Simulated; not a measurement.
# Simulated XPS, UPS and emission spectra of TlClO3

Aim: the valence spectrum of TlClO3 from He I to hard X-rays, and which orbitals make each feature.

Method: DFT, PBEsol, plane-wave PAW, default files, scalar-relativistic, in the first sound run; inputs show where later runs differ.

Report form: the programs' logs are mostly left out.

### Step 1. Set-up

Symmetry: R3m, No. 160, trigonal system. The conventional cell has a = 6.116 Å, b = 6.116 Å, c = 8.726 Å, α = 90.00°, β = 90.00°, γ = 120.00°. Nearest to Tl lie 3 O at 3.01 Å. Cl has 3 O at 1.51 Å nearest. Nearest to O lie 1 Cl at 1.51 Å. Farther neighbours and most contacts between anions are not listed.

Structure file:

```cif
data_structure
_symmetry_space_group_name_H-M 'R3m:H'
_symmetry_Int_Tables_number 160
_cell_length_a 6.1164
_cell_length_b 6.1164
_cell_length_c 8.7258
_cell_angle_alpha 90.000
_cell_angle_beta 90.000
_cell_angle_gamma 120.000
_cell_volume 282.70
loop_
_atom_site_label
_atom_site_type_symbol
_atom_site_symmetry_multiplicity
_atom_site_Wyckoff_symbol
_atom_site_fract_x
_atom_site_fract_y
_atom_site_fract_z
_atom_site_occupancy
Tl1 Tl 3 a 0.33333 0.66667 0.66601 1
Cl1 Cl 3 a 0.33333 0.66667 0.17782 1
O1 O 9 b 0.20106 0.79894 0.24317 1
```

### Step 2. Self-consistent run, DOS and bands

First the ground state, then the DOS by atom and shell, which the cross sections turn into spectra. The DOS is taken on a denser mesh than the density.

Input file input.yaml:

```yaml
crystal:
  lattice:
    - [3.0581877643, 1.765645529, 2.908599315]
    - [-3.0581877643, 1.765645529, 2.908599315]
    - [0.0, -3.5312910579, 2.908599315]
  atoms:
    - { symbol: Tl, position: [0.999344, 0.999344, 0.999344] }
    - { symbol: Cl, position: [0.511158, 0.511158, 0.511158] }
    - { symbol: O, position: [0.444228, 0.841042, 0.444228] }
    - { symbol: O, position: [0.444228, 0.444228, 0.841042] }
    - { symbol: O, position: [0.841042, 0.444228, 0.444228] }
kpoints:
  mp_grid: { grid: [6, 6, 6] }
  band_path:
    path:
      - [[0.0, 0.0, 0.0], [0.5, 0.5, 0.5], [0.587666, 0.412334, 0.5]]
      - [[0.5, -0.412334, 0.412334], [0.5, 0.0, 0.0], [0.0, 0.0, 0.0], [0.456167, -0.456167, 0.0]]
      - [[0.543833, 0.0, 0.456167], [0.5, 0.0, 0.5], [0.0, 0.0, 0.0]]
    npoints: 12
scf:
  occupations: { method: fermi_dirac, width: 0.02 }
  n_extra_bands: 14
hamiltonian:
  xc: pbesol
  pseudopotentials: { kind: paw }
output:
  forces: true
  stress: true
  dos:
    projected: true
    de: 0.05
    e_range: [-28, 12]
    nscf_kmesh: { grid: [10, 10, 10] }
  fatbands: true
```

On the command line:

```console
dft run input.yaml --threads 2 --pin off --max-ram 4096MiB --backend cpu --events-out ev --progress --plain --runs-dir out
```

Elapsed: 53 s, on 2 threads of Arm Neoverse N1, shared host; peak memory 0.44 GiB.

Numbers from this step:

```yaml
free_energy: -14033.0070 eV
fermi_energy: 5.035 eV
symmetry_operations: 6
pressure: -2.045 GPa
gap_on_the_k_mesh: 4.194 eV
zero_of_energy: valence-band maximum
share_of_occupied_states_in_no_projected_shell: 0.012 of the occupied states in the window
gap_on_the_path: 4.186 eV
least_direct_gap_on_the_path: 4.287 eV
valence_top_on_path: 0.0086 eV
```

The electronic bands at the labelled points (eV, zero at the valence-band maximum; v1 is the highest filled band, c1 the lowest empty one):

```
     point     v4     v3     v2     v1    c1    c2    c3
         Γ  -1.55  -1.55  -0.49  -0.47  5.59  6.24  6.24
   halfway  -1.35  -1.35  -0.37  -0.14  4.71  5.29  5.29
         T  -1.14  -1.14  -0.26   0.00  4.29  4.61  4.61
   halfway  -1.15  -1.15  -0.27   0.00  4.33  4.64  4.64
        H2  -1.18  -1.16  -0.30  -0.02  4.45  4.73  4.74
jump to H0  -1.18  -1.16  -0.30  -0.02  4.45  4.73  4.74
   halfway  -1.53  -0.69  -0.49  -0.24  4.97  5.42  5.92
         L  -1.43  -0.59  -0.51  -0.22  4.19  5.86  6.46
   halfway  -1.49  -1.03  -0.49  -0.40  5.04  6.09  6.34
         Γ  -1.55  -1.55  -0.49  -0.47  5.59  6.24  6.24
   halfway  -1.55  -0.70  -0.51  -0.37  5.32  5.50  6.42
        S0  -1.40  -0.94  -0.46  -0.19  4.96  5.28  5.73
jump to S2  -1.40  -0.94  -0.46  -0.19  4.96  5.28  5.73
   halfway  -1.36  -0.98  -0.46  -0.19  4.94  5.29  5.72
         F  -1.35  -1.00  -0.45  -0.18  4.93  5.29  5.71
   halfway  -1.44  -1.16  -0.46  -0.27  5.04  5.67  6.11
         Γ  -1.55  -1.55  -0.49  -0.47  5.59  6.24  6.24
```

Of the projections kept (Tl s, Tl p, Tl d, Cl s, Cl p, O s, O p, not projected), the largest for each band there; the rest of the weight can lie on other orbitals:

| point | v4 | v3 | v2 | v1 | c1 | c2 | c3 |
| --- | --- | --- | --- | --- | --- | --- | --- |
| Γ | O p 0.93 | O p 0.93 | O p 0.76 | O p 0.99 | Tl p 0.66 | Tl p 0.51 | Tl p 0.51 |
| T | O p 0.93 | O p 0.93 | O p 1.00 | O p 0.62 | Tl p 0.67 | Tl p 0.34 | Tl p 0.34 |
| H2 | O p 0.88 | O p 0.91 | O p 0.99 | O p 0.65 | Tl p 0.67 | Tl p 0.35 | Tl p 0.37 |
| H0 | O p 0.88 | O p 0.91 | O p 0.99 | O p 0.65 | Tl p 0.67 | Tl p 0.35 | Tl p 0.37 |
| L | O p 0.95 | O p 0.72 | O p 0.99 | O p 0.68 | Tl p 0.77 | Cl p 0.41 | Tl p 0.38 |
| Γ | O p 0.93 | O p 0.93 | O p 0.76 | O p 0.99 | Tl p 0.66 | Tl p 0.51 | Tl p 0.51 |

The DOS has structure finer than the step of the table below, so its rows give means over 1 eV, whole bins alone (the curve runs from -25.4 to 14.1 eV). Peaks (eV: height): total -23.9: 20, -18.8: 40, -8.9: 99.2, -0.5: 12.4; O 2p -6.3: 5.25, -2.6: 5.59, -1.5: 6.93, -0.5: 12.1; Tl 5d -8.9: 98.2; Cl 3p -18.8: 9.69, -6.9: 2.56, -6.3: 2.96, 6.4: 1.60; O 2s -23.9: 6.96, -18.8: 27.5, -10.7: 3.34.

DOS against E, zero at the valence-band maximum; means over each step; 7 of 8 lines; values in states/eV/cell:

```
E (eV)  total    O 2p    Tl 5d    Cl 3p     O 2s    Tl 6s    Cl 3s
   -24   2.00   0.254   1.5e-4   0.0623    0.696  0.00116    0.925
   -23      0       0        0        0        0        0        0
   -22      0       0        0        0        0        0        0
   -21      0       0        0        0        0        0        0
   -20      0       0        0        0        0        0        0
   -19   4.00   0.191  0.00104    0.969     2.75  0.00203   5.2e-5
   -18      0       0        0        0        0        0        0
   -17      0       0        0        0        0        0        0
   -16      0       0        0        0        0        0        0
   -15      0       0        0        0        0        0        0
   -14      0       0        0        0        0        0        0
   -13      0       0        0        0        0        0        0
   -12      0       0        0        0        0        0        0
   -11   2.00   0.295   0.0163    0.182    0.946  0.00790    0.512
   -10      0       0        0        0        0        0        0
    -9  10.00  0.0535     9.91   0.0208   0.0102   6.0e-4  0.00474
    -8      0       0        0        0        0        0        0
    -7   2.83    1.24   0.0366     1.01    0.398   0.0267   0.0128
    -6   3.17    1.56   0.0174    0.878    0.616   0.0212   0.0112
    -5      0       0        0        0        0        0        0
    -4   1.53   0.679  0.00159   0.0229   0.0186    0.757  0.00135
    -3   2.37    1.93  0.00423   0.0143   0.0112    0.218  0.00113
    -2   2.59    2.00  0.00479   0.0380   0.0158    0.357  0.00396
    -1   4.22    3.47  0.00687   0.0673  0.00862    0.478  0.00864
     0   3.28    2.70  0.00216    0.201  0.00401   0.0859    0.135
     1      0       0        0        0        0        0        0
     2      0       0        0        0        0        0        0
     3      0       0        0        0        0        0        0
     4  0.286  0.0190        0   0.0188   0.0245  0.00163  0.00407
     5   3.06   0.465   8.1e-4    0.401    0.185   0.0216   0.0261
     6   4.57    1.03   7.0e-4     1.04    0.111   0.0106   0.0351
     7   3.70    1.18   4.4e-4    0.712   0.0839  0.00682    0.229
     8  0.387   0.147        0   0.0611  0.00667   5.5e-4   0.0416
     9      0       0        0        0        0        0        0
    10  0.474  0.0135        0  0.00475  0.00106   8.2e-5  0.00173
    11   2.38  0.0555        0   0.0179  0.00374   5.1e-4  0.00927
    12   2.34  0.0529        0   0.0123  0.00283   1.6e-4  0.00300
    13   3.69  0.0902        0   0.0204  0.00585   3.4e-4  0.00565
```

This run's widths, added to any smearing of the DOS itself: Gaussian 0.1 eV, Lorentzian 0.1 eV. Table of intensity by binding energy, zero at the valence-band maximum; values in % of the maximum within 13 eV:

```
binding energy (eV)   60 eV  150 eV  1486.7 eV  8047.8 eV
                  0    1.55    8.82      0.276      0.246
                  2    4.08    21.0      0.498      0.847
                  4   0.861    4.74      0.343      0.864
                  6   0.567    4.20      0.238      0.130
                  8   0.530   0.825      0.505      0.498
                 10   0.361   0.738      0.363      0.350
                 12  0.0571   0.227     0.0576     0.0518
                 14  0.0205  0.0737     0.0195     0.0177
                 16  0.0140  0.0885     0.0140     0.0109
                 18  0.0517   0.734     0.0627     0.0302
                 20  0.0266   0.362     0.0320     0.0163
                 22  0.0101   0.107     0.0128    0.00908
                 24    1.76    23.1       2.86       2.19
```

Maxima picked by a test of local sharpness, so broad peaks and shoulders can be missing; peaks within 0.45 eV of a curve's cut are left out. Valence peaks, by row:

```
photon energy (eV)  binding energy (eV)  height (% of the maximum within 13 eV)  main shell  its share (%)
                60                18.83                                   7.548        O 2s          77.19
                60                8.884                                     100       Tl 5d           99.7
                60                6.284                                   6.473        O 2p          75.07
                60                2.684                                    5.04        O 2p          98.84
                60                2.034                                   4.399        O 2p          97.98
                60                1.434                                   5.904        O 2p          98.54
                60               0.4845                                   9.161        O 2p          99.09
               150                23.88                                    47.9        O 2s          50.15
               150                18.83                                   119.3        O 2s          79.95
               150                10.78                                   33.59        O 2s          62.07
               150                8.884                                     100       Tl 5d          97.82
               150                6.884                                   27.19        O 2p          43.41
               150                6.284                                    51.5        O 2p          46.88
               150                3.834                                   10.41        O 2p          84.93
               150                2.684                                   25.07        O 2p          98.74
               150                2.034                                   22.59        O 2p          94.77
               150                1.434                                   29.64        O 2p          97.52
               150               0.4845                                   46.22        O 2p          97.59
              1487                23.88                                   5.916       Cl 3s          62.21
              1487                18.83                                   9.494        O 2s          87.32
              1487                8.884                                     100       Tl 5d           99.9
              8048                23.88                                   4.533       Cl 3s          76.89
              8048                18.83                                     4.1        O 2s          92.47
              8048                8.884                                     100       Tl 5d          99.95
```

The intensity has structure finer than the step of the table below, so its rows give means over 1 eV, whole bins alone (the curve runs from -25.4 to 1.39 eV). Peaks (eV: height): Cl K-beta -18.8: 70.4, -6.5: 100.0, -0.2: 15.4; Cl K-beta, E along x -18.8: 105, -6.4: 84.3; Cl K-beta, E along y -18.8: 105, -6.4: 84.3; Cl K-beta, E along z -10.8: 39.1, -6.8: 160, -0.2: 43.4; Cl L2,3 -23.9: 99.2, -10.8: 45.9, -0.2: 12.2.

Shapes are the site's partial DOS without matrix elements, which overweights lines from ligand s bands. The intensity by emission energy less the core level's binding energy, zero at the valence-band maximum; means over each step; 7 of 9 lines; values in % of the unpolarised maximum:

| emission energy less the core level's binding energy (eV) | Cl K-beta | Cl K-beta, E along x | Cl K-beta, E along y | Cl K-beta, E along z | Cl L2,3 | O K | O K, E along x |
| --- | --- | --- | --- | --- | --- | --- | --- |
| -24 | 3.54 | 0.508 | 0.508 | 9.60 | 39.3 | 3.94 | 5.22 |
| -23 | 1.35 | 0.757 | 0.757 | 2.53 | 1.36 | 0.262 | 0.342 |
| -22 | 1.07 | 1.29 | 1.29 | 0.622 | 0.180 | 0.0591 | 0.0717 |
| -21 | 1.96 | 2.75 | 2.75 | 0.379 | 0.0754 | 0.0517 | 0.0600 |
| -20 | 6.90 | 10.2 | 10.2 | 0.332 | 0.0433 | 0.107 | 0.126 |
| -19 | 47.5 | 71.1 | 71.1 | 0.409 | 0.0320 | 2.90 | 3.52 |
| -18 | 15.4 | 22.9 | 22.9 | 0.382 | 0.0238 | 0.308 | 0.368 |
| -17 | 2.85 | 4.07 | 4.07 | 0.422 | 0.0213 | 0.0646 | 0.0714 |
| -16 | 1.32 | 1.72 | 1.72 | 0.521 | 0.0221 | 0.0541 | 0.0572 |
| -15 | 0.912 | 1.02 | 1.02 | 0.687 | 0.0268 | 0.0584 | 0.0606 |
| -14 | 0.833 | 0.752 | 0.752 | 0.995 | 0.0394 | 0.0710 | 0.0731 |
| -13 | 1.01 | 0.657 | 0.657 | 1.71 | 0.0775 | 0.0987 | 0.101 |
| -12 | 2.05 | 0.679 | 0.679 | 4.80 | 0.307 | 0.209 | 0.211 |
| -11 | 9.75 | 0.876 | 0.876 | 27.5 | 20.7 | 4.42 | 4.37 |
| -10 | 4.77 | 1.24 | 1.24 | 11.8 | 1.94 | 0.765 | 0.784 |
| -9 | 4.67 | 2.57 | 2.57 | 8.86 | 0.321 | 1.18 | 1.29 |
| -8 | 10.9 | 6.19 | 6.19 | 20.2 | 0.0670 | 0.965 | 1.07 |
| -7 | 67.9 | 41.9 | 41.9 | 120 | 0.634 | 22.6 | 25.6 |
| -6 | 55.5 | 48.8 | 48.8 | 69.0 | 0.470 | 23.9 | 28.8 |
| -5 | 8.08 | 6.65 | 6.65 | 11.0 | 0.0246 | 1.39 | 1.53 |
| -4 | 4.18 | 3.13 | 3.13 | 6.30 | 0.0759 | 11.6 | 12.8 |
| -3 | 3.22 | 2.24 | 2.24 | 5.19 | 0.0777 | 30.2 | 33.2 |
| -2 | 4.45 | 3.68 | 3.68 | 5.98 | 0.216 | 41.6 | 35.5 |
| -1 | 7.63 | 4.12 | 4.12 | 14.6 | 0.890 | 57.4 | 50.3 |
| 0 | 10.8 | 1.22 | 1.22 | 30.1 | 5.47 | 42.2 | 32.2 |

Shapes are the site's partial DOS without matrix elements, which overweights lines from ligand s bands. Emission peaks, by row, the first 40 of 46 rows:

```csv
line,energy (eV),height (%)
Cl K-beta,-18.83,70.6
Cl K-beta,-10.78,13.68
Cl K-beta,-6.534,100
Cl K-beta,-0.2345,15.52
"Cl K-beta, E along x",-18.83,105.7
"Cl K-beta, E along x",-6.434,84.29
"Cl K-beta, E along y",-18.83,105.7
"Cl K-beta, E along y",-6.434,84.29
"Cl K-beta, E along z",-23.88,13.71
"Cl K-beta, E along z",-10.78,39.14
"Cl K-beta, E along z",-6.834,159.6
"Cl K-beta, E along z",-0.2345,43.48
"Cl L2,3",-23.88,100
"Cl L2,3",-10.78,46.84
"Cl L2,3",-0.2345,12.21
O K,-23.88,8.883
O K,-10.78,9.046
O K,-6.384,57.88
O K,-3.784,21.15
O K,-2.684,56.82
O K,-2.034,49.62
O K,-1.384,67.33
O K,-0.4345,100
"O K, E along x",-23.88,11.8
"O K, E along x",-10.78,8.976
"O K, E along x",-6.384,69.64
"O K, E along x",-3.784,23.26
"O K, E along x",-2.684,63.28
"O K, E along x",-2.034,42.47
"O K, E along x",-1.384,47.95
"O K, E along x",-0.4845,108.6
"O K, E along y",-23.88,11.8
"O K, E along y",-10.78,8.976
"O K, E along y",-6.384,69.64
"O K, E along y",-3.784,23.26
"O K, E along y",-2.684,63.28
"O K, E along y",-2.034,42.47
"O K, E along y",-1.384,47.95
"O K, E along y",-0.4845,108.6
"O K, E along z",-10.78,9.185
```

The broadened DOS, unweighted empty DOS by E, zero at the valence-band maximum; read off at these points:

E (eV), broadened DOS, unweighted empty DOS (states/eV/cell) and a bar:
```
    3.500       0.00 
    3.750       0.01 
    4.000       0.12 #
    4.250       0.66 ####
    4.500       1.72 #########
    4.750       2.78 ###############
    5.000       3.30 ##################
    5.250       3.22 ##################
    5.500       3.21 ##################
    5.750       3.59 ####################
    6.000       4.44 ########################
    6.250       5.34 #############################
    6.341       5.45 ##############################
    6.500       5.04 ############################
    6.750       3.80 #####################
    7.000       3.49 ###################
    7.250       3.58 ####################
    7.500       2.42 #############
    7.750       0.97 #####
    8.000       0.26 #
    8.250       0.04 
    8.500       0.00 
    8.750       0.00 
    9.000       0.00 
    9.250       0.00 
    9.500       0.00 
    9.750       0.06 
   10.000       0.34 ##
   10.250       1.03 ######
   10.500       2.04 ###########
   10.750       2.58 ##############
   11.000       2.25 ############
   11.250       2.06 ###########
   11.500       2.36 #############
   11.750       2.53 ##############
   12.000       2.39 #############
   12.250       2.22 ############
   12.500       2.65 ###############
   12.750       3.19 ##################
   13.000       3.61 ####################
   13.250       3.98 ######################
```

Recipe: projected DOS times atomic cross section and asymmetry factor (unpolarised light, 60° from the beam), occupied states only, Fermi edge at 20 K, a Lorentzian width of 0.1 eV growing by 0 eV per eV of binding energy, and a resolution of 0.1 eV. Curves are cut 10 eV under the photon energy, above any shell that the free atom's threshold puts out of reach, or at the lower edge of the window: 25.4 eV at 60 eV, 25.4 eV at 150 eV, 25.4 eV at 1486.7 eV and 25.4 eV at 8047.8 eV. Matrix elements of the solid and inelastic losses aren't modelled, nor non-dipole terms, which matter above 3 keV.

Share of each shell in the spectrum's area (%), by photon energy:

```
shell  60 eV  150 eV  1486.7 eV  8047.8 eV
Tl 6s    0.1     0.5        1.9        6.5
Tl 5d   55.2    13.8       75.5       80.8
Cl 3s    0.9     4.2        4.9        4.9
Cl 3p    1.7     9.8        3.0        0.7
 O 2s    6.4    26.6       12.4        6.1
 O 2p   35.7    45.0        2.0        0.2
```

At this level the gap is 4.19 eV on the path.

(Continued in part 2 of 2.)

[Logs are printed without paths, hosts, clocks, repeated set-up lines and the standing remarks that a program may print on its own settings, such as how far it seeks lower states.]

[Hosts, paths, dates, database ids (printed as entryN), source tags and the programs' standing remarks are cut or masked in the printed files.]

[Maps of the electrostatic potential energy from the program leave out the sawtooth potential of an applied field or a dipole correction, so their vacuum need not be flat; work functions include it.]

[Peak lists hold at most the 14 tallest peaks of each spectrum; further lines can be left out.]
